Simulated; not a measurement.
# Monolayer H-TaSe2: surface electronic structure, part 3 of 5

How far below the vacuum do the levels of monolayer H-TaSe2 lie, and where along the normal do they sit? The plain 1×1 cell leaves out the charge-density wave that the real sheet forms. Spin–orbit coupling is left out of the bands unless a step names it.

From the literature, measured:
- Band energy, upper non-dispersive band, below Fermi level: 0.3 eV (ARPES; MBE-grown monolayer on bilayer graphene; 10 K; Weak non-dispersive state, seen in the graphene K-point spectrum and overlapping graphene pi bands; charge density wave phase). “Controlling structure and interfacial interaction of monolayer TaSe2 on bilayer graphene”, 2024, pmc:11018566.
- Band energy, first non-dispersive CDW state, below Fermi level: 0.3 eV (ARPES; MBE monolayer on bilayer graphene; Weak non-dispersive feature seen near graphene K point, overlapping graphene pi bands; charge-density-wave phase on a substrate.). “Controlling structure and interfacial interaction of monolayer TaSe2 on bilayer graphene”, 2024, arxiv:2407.19207.

DFT, LDA, plane-wave PAW, default files, scalar-relativistic.

So far, work function, upper face (eV): step 3 (relaxation) 5.60.

## Step 4: Layer-resolved bands, DOS and potential (continued)

A(k,E), middle over k along the path and E. Zero: Fermi level.

Ten even steps from '_' (0.02 eV⁻¹) to '@' (2.55 eV⁻¹), each cell a mean:
```
::==**++++--==**####==::..::==******##%%++--......::==**==::
##++::..::======::....________..::::::....____________..++##
....________..__________________________________________....
..________________________________________________________..
++--..____________......::......______________________..--++
--++**--::....::--==----------==--..______________::==**++--
__..::==++++++==::..............::====::..::::--====--..____
________....::::::::--++**++--::....--******++++::..________
______......::::::--==------==++====++==--::....::..________
::::::......----**##****##******##++--::::::::::::--::::::::
....____::::..::--==##@@@@@@%%==::..::--::::........::......
......::::::------====......--++--..__....::------::::::....
----==--::::::::----__________::==::..______........::------
--======----::--::______________::--::::::--------========--
::....::==++==::__________________..--====--::::::........::
::::::::::--==--..________________::--::............::::::::
::--::::::....::==::..______..::==--::--::__________..::--::
________________..--====--====--..______..::........::..____
______________________..::....______________......__________
____________________________________________________________
____________________________________________________________
____________________________________________________________
```
Columns: k along the path (Å⁻¹) from 0 to 2.95; rows upwards: E (eV) from -7.7 to 3.07.

Peaks of A(k,E) at the labelled points: for each region the eleven nearest the zero at most, each over 6 % of that point's highest, and the highest may be left out; weight and spread sum the levels within three half widths or 0.3 eV, so near peaks share levels. Peaks of the spectral function, the first 40 of 51 rows:

```
point  weight on  E (eV)  A (1/eV)  weight near the peak  rms spread of levels (eV)
    K      total    -4.8     6.039                     4                      0.064
    K      total   -3.92     3.943                     2                          0
    K      total    -3.3     4.118                     4                      0.247
    K      total   -2.82     3.938                     4                      0.247
    K      total   -1.78     3.437                     2                          0
    K      total    0.72      3.29                     2                          0
    K      total    2.42     3.314                     2                          0
    K        top   -4.78     1.711                 1.132                      0.064
    K        top   -3.92     1.103                  0.56                          0
    K        top    -3.3     1.083                 1.266                       0.24
    K        top   -2.82     1.432                 1.266                       0.24
    K        top   -1.78     0.963                 0.557                          0
    K        top    0.72     0.356                 0.211                          0
    K        top    2.42     0.139                 0.069                          0
    K     middle   -4.82     1.242                 0.801                      0.061
    K     middle   -3.92     1.017                 0.504                          0
    K     middle    -3.3     1.531                 0.997                      0.167
    K     middle   -1.78      0.99                 0.581                          0
    K     middle    0.72     2.376                 1.461                          0
    K     middle    2.42     2.579                 1.581                          0
    Γ      total   -5.68     3.221                     2                          0
    Γ      total   -1.84     8.732                     6                      0.074
    Γ      total    -0.7     6.772                     4                          0
    Γ      total    0.56     3.456                     2                          0
    Γ        top   -5.68     0.718                 0.447                          0
    Γ        top   -1.78     1.653                 1.156                      0.078
    Γ        top    -0.7     1.437                  0.85                          0
    Γ        top    0.56     0.682                 0.391                          0
    Γ     middle   -5.68     1.578                 0.982                          0
    Γ     middle   -1.86     4.185                   2.7                      0.052
    Γ     middle    -0.7     2.433                 1.422                          0
    Γ     middle    0.56     1.372                 0.797                          0
    M      total   -5.82     3.317                     2                          0
    M      total   -4.56     3.484                     2                          0
    M      total    -3.7     3.512                     2                          0
    M      total    -2.5     3.535                     2                          0
    M      total    -1.6     3.624                     2                          0
    M      total   -0.66     4.347                     4                      0.161
    M      total    -0.4     4.284                     4                      0.161
    M        top   -5.82     0.922                 0.554                          0
```

The DOS has structure finer than the step of the table below, so its rows give means over 1 eV, whole bins alone (the curve runs from -16.2 to 6.03 eV). Peaks (eV: height): total -12.4: 4.64, -2.8: 3.78, -1.5: 5.22, 3.2: 5.00; Se 4p -4.6: 1.64, -3.7: 2.24, -2.8: 2.69, -1.5: 3.82; Ta 5d -1.4: 1.19, -0.1: 1.85, 3.3: 3.18, 5.0: 1.49; Se 4s -12.4: 3.90; Ta 6s -13.7: 0.187, -13.3: 0.169, -5.0: 0.214, 5.4: 0.390.

* holds the states left over by the projection beside any projected weight of its own. DOS against E, zero at the Fermi level; means over each step; values in states/eV/cell:

```
E (eV)    total   Se 4p    Ta 5d    Se 4s    Ta 6s   Ta 6p*
   -15  0.00268  4.7e-5   4.5e-6  0.00167   9.5e-4   1.7e-6
   -14    0.479  0.0158  0.00516    0.318    0.137  0.00223
   -13     1.93  0.0583    0.130     1.60    0.117   0.0192
   -12     1.59  0.0206    0.217     1.33   0.0112  0.00859
   -11        0       0        0        0        0        0
   -10        0       0        0        0        0        0
    -9        0       0        0        0        0        0
    -8        0       0        0        0        0        0
    -7        0       0        0        0        0        0
    -6    0.371   0.234   0.0693   0.0167   0.0455  0.00586
    -5     2.07    1.29    0.522   0.0741    0.154   0.0314
    -4     2.44    1.60    0.577    0.130   0.0926   0.0481
    -3     2.11    1.46    0.564   0.0409   0.0182   0.0367
    -2     2.48    1.65    0.735   0.0387   0.0106   0.0407
    -1     2.60    1.96    0.539   0.0310   0.0103   0.0587
     0     1.75   0.454     1.20   0.0188   0.0250   0.0505
     1    0.172  0.0404    0.124  0.00135  0.00124  0.00508
     2    0.139  0.0441   0.0809  0.00130  0.00403  0.00826
     3     3.28   0.945     2.07   0.0535   0.0526    0.161
     4     2.84   0.741     1.73   0.0868   0.0544    0.225
     5     2.14   0.698    0.825   0.0718    0.185    0.365
```

Sums over each group's atoms; a table of it gives point samples, which can step over narrow peaks. The DOS of the group by E, zero at the Fermi level; values in states/eV:

```
E (eV)  layer 2: Ta 5d  layer 1: Se 4p  layer 3: Se 4p  layer 1: Se 4s  layer 3: Se 4s  layer 2: Ta 6s
   -15               0               0               0               0               0               0
   -14         0.00399         0.00793         0.00793           0.173           0.173           0.162
   -13          0.0808          0.0272          0.0272           0.732           0.732           0.117
   -12           0.118         0.00237         0.00237           0.311           0.311          8.0e-4
   -11               0               0               0               0               0               0
   -10               0               0               0               0               0               0
    -9               0               0               0               0               0               0
    -8               0               0               0               0               0               0
    -7               0               0               0               0               0               0
    -6          0.0182          0.0359          0.0359         0.00194         0.00194          0.0147
    -5           0.517           0.647           0.647          0.0388          0.0388           0.200
    -4           0.496           0.811           0.811          0.0745          0.0745           0.136
    -3           0.478           0.740           0.740          0.0198          0.0198          0.0193
    -2           0.590           0.566           0.566         0.00810         0.00810         0.00771
    -1           0.308           0.855           0.855         0.00925         0.00925         0.00125
     0            1.65           0.309           0.309          0.0134          0.0134          0.0315
     1          0.0135         0.00178         0.00178          1.6e-5          1.6e-5          1.1e-5
     2         0.00127          1.5e-4          1.5e-4          3.5e-6          3.5e-6          1.5e-4
     3            1.94           0.435           0.435          0.0215          0.0215          0.0462
     4            1.76           0.412           0.412          0.0472          0.0472          0.0440
     5            1.22           0.520           0.520          0.0483          0.0483           0.155
```

This run's widths, added to any smearing of the DOS itself: Gaussian 0.45 eV, Lorentzian 0.05 eV plus 0.03 an eV of depth. Table of intensity by binding energy, zero at the Fermi level; values in % of the maximum within 13 eV:

```
binding energy (eV)  60 eV  1486.7 eV  2984.3 eV  5414.7 eV
               -1.0   1.04      0.825      0.659      0.473
               -0.5   3.85       2.38       1.93       1.36
                0.0   71.7       36.9       30.5       21.3
                0.5   63.0       41.1       32.7       22.5
                1.0   52.0       59.8       44.6       30.1
                1.5   99.2       98.3       74.7       51.0
                2.0   70.6       59.2       45.6       31.2
                2.5   82.4       68.9       53.1       36.2
                3.0   59.8       56.6       43.4       29.8
                3.5   65.7       61.1       47.9       34.2
                4.0   61.7       61.6       48.3       34.9
                4.5   59.0       54.5       42.4       29.9
                5.0   54.8       50.8       40.1       28.9
                5.5   29.9       30.4       24.1       17.7
                6.0   8.58       9.02       7.16       5.31
                6.5   2.18       2.22       1.80       1.38
                7.0   1.28       1.31       1.10      0.887
                7.5  0.988       1.03      0.901      0.759
                8.0  0.876      0.942      0.850      0.749
                8.5  0.864      0.957      0.891      0.814
                9.0  0.937       1.07       1.02      0.958
                9.5   1.11       1.29       1.26       1.21
               10.0   1.46       1.72       1.71       1.67
               10.5   2.16       2.57       2.58       2.54
               11.0   3.84       4.55       4.59       4.56
               11.5   9.89       11.6       11.7       11.7
               12.0   43.3       50.0       50.7       50.4
               12.5   81.2       97.8       99.4       99.4
               13.0   47.5       61.9       63.3       63.9
               13.5   20.9       29.1       29.9       30.5
               14.0   11.6       16.9       17.5       18.0
               14.5   5.23       7.55       7.82       8.05
               15.0   2.17       2.97       3.05       3.10
               15.5   1.28       1.68       1.72       1.73
               16.0  0.880       1.14       1.16       1.16
```

Maxima picked by a test of local sharpness, so broad peaks and shoulders can be missing; peaks within 0.45 eV of a curve's cut are left out. Valence peaks, by row:

```
photon energy (eV)  binding energy (eV)  height (% of the maximum within 13 eV)  main shell  its share (%)
                60                12.45                                   81.96       Se 4s          67.92
                60                  4.7                                   64.38       Ta 5d          83.56
                60                  3.7                                   75.53       Ta 5d           80.8
                60                  2.6                                   83.52       Ta 5d          86.31
                60                  1.5                                     100       Ta 5d          81.65
                60                  0.2                                    95.4       Ta 5d          96.28
              1487                 12.5                                   98.38       Se 4s          87.71
              1487                  4.7                                    57.8       Se 4p          55.17
              1487                 3.75                                   71.58       Se 4p          55.66
              1487                 2.65                                   71.74       Se 4p          57.13
              1487                 1.45                                     100       Se 4p          63.66
              1487                  0.2                                   49.69       Ta 5d          75.41
              2984                 12.5                                     100       Se 4s          89.61
              2984                  4.7                                   45.22       Se 4p          48.82
              2984                 3.75                                   56.29       Se 4p             49
              2984                 2.65                                   55.11       Se 4p          51.49
              2984                 1.45                                   75.91       Se 4p          58.06
              2984                  0.2                                   41.04       Ta 5d           78.3
              5415                 12.5                                     100       Se 4s          92.46
              5415                 4.75                                   32.04       Se 4p          44.19
              5415                 3.75                                   40.52       Se 4p          43.99
              5415                 2.65                                   37.54       Se 4p          48.85
              5415                 1.45                                   51.82       Se 4p          54.97
              5415                  0.2                                   28.58       Ta 5d          78.03
```

From the Fermi level. Planar mean, electrostatic potential against z:

```
z (Å)  planar mean, electrostatic potential (eV)
  0.0                                       5.60
  0.5                                       5.60
  1.0                                       5.60
  1.5                                       5.60
  2.0                                       5.60
  2.5                                       5.60
  3.0                                       5.60
  3.5                                       5.60
  4.0                                       5.60
  4.5                                       5.60
  5.0                                       5.58
  5.5                                       5.48
  6.0                                       5.04
  6.5                                       2.91
  7.0                                      -2.49
  7.5                                      -4.11
  8.0                                      -5.05
  8.5                                      -7.12
  9.0                                      -14.6
  9.5                                      -12.4
 10.0                                      -5.85
 10.5                                      -4.71
 11.0                                      -3.80
 11.5                                     -0.962
 12.0                                       4.05
 12.5                                       5.27
 13.0                                       5.53
 13.5                                       5.59
 14.0                                       5.60
 14.5                                       5.60
 15.0                                       5.60
 15.5                                       5.60
 16.0                                       5.60
 16.5                                       5.60
 17.0                                       5.60
 17.5                                       5.60
 18.0                                       5.60
```

The run (SCF, states at listed k-points, fields at the nuclei and DOS, LDA, spin-polarised, TaSe2, 3 atoms, k-mesh 12×12×1, cutoff 420 eV) took 33 s on 2 threads of Arm Neoverse V2, shared host.

[end of part 3 of 5]

[Logs are printed without paths, hosts, clocks, repeated set-up lines and the standing remarks that a program may print on its own settings, such as how far it seeks lower states.]

[Hosts, paths, dates, database ids (printed as entryN), source tags and the programs' standing remarks are cut or masked in the printed files.]

[Maps of the electrostatic potential energy from the program leave out the sawtooth potential of an applied field or a dipole correction, so their vacuum need not be flat; work functions include it.]
